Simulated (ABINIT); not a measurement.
An input for ABINIT 10.8.3.22 (patched build) (CsBr (Fm-3m)):

```
acell 3*1.0 Angstrom
rprim 
  -0.000000000000 3.661035059300 3.661035059300
  3.661035059300 -0.000000000000 3.661035059300
  3.661035059300 3.661035059300 -0.000000000000
ntypat 2
znucl 55 35
natom 2
typat 1 2
xred 
  0.000000000000 0.000000000000 0.000000000000
  0.500000000000 0.500000000000 0.500000000000
pp_dirpath "pseudos"
pseudos "Cs.upf, Br.upf"
ecut 18
ngkpt 4 4 4
nshiftk 1
shiftk 0.11 0.21 0.31
kptopt 3
chksymbreak 0
iscf -2
irdden 1
istwfk *1
nband 22
nbdbuf 4
tolwfr 1e-09
nstep 60
prtvol 0
indata_prefix "in"
outdata_prefix "out"
tmpdata_prefix "tmp"
```

```sh
abinit run.abi > log
```

Q: Estimate wall time and host memory on 1 MPI rank of Arm Neoverse V2, shared host.

It took 74 s; on shared hardware allow 37 s to 2.5 min. Peak host memory was 0.11 GiB.

[Paths, hosts, dates, memory and timing lines, banners, echoed tables and standing remarks are left out of the program output.]

[Logs are printed without paths, hosts, clocks, repeated set-up lines and the standing remarks that a program may print on its own settings, such as how far it seeks lower states.]

[Runs of the session that timed out or met a known fault of the program may be left out.]

[Hosts, paths, dates, database ids (printed as entryN), source tags and the programs' standing remarks are cut or masked in the printed files.]

[G0W0 gaps are taken among the corrected bands and points alone; a level outside them can change the order at an edge.]

[Where the unnamed code stands beside ABINIT at settings called matched, ABINIT's density can come from a denser mesh and the files from another edition; pairs whose starting gaps differed by over 0.03 eV were left out, so agreement reads better than it is.]
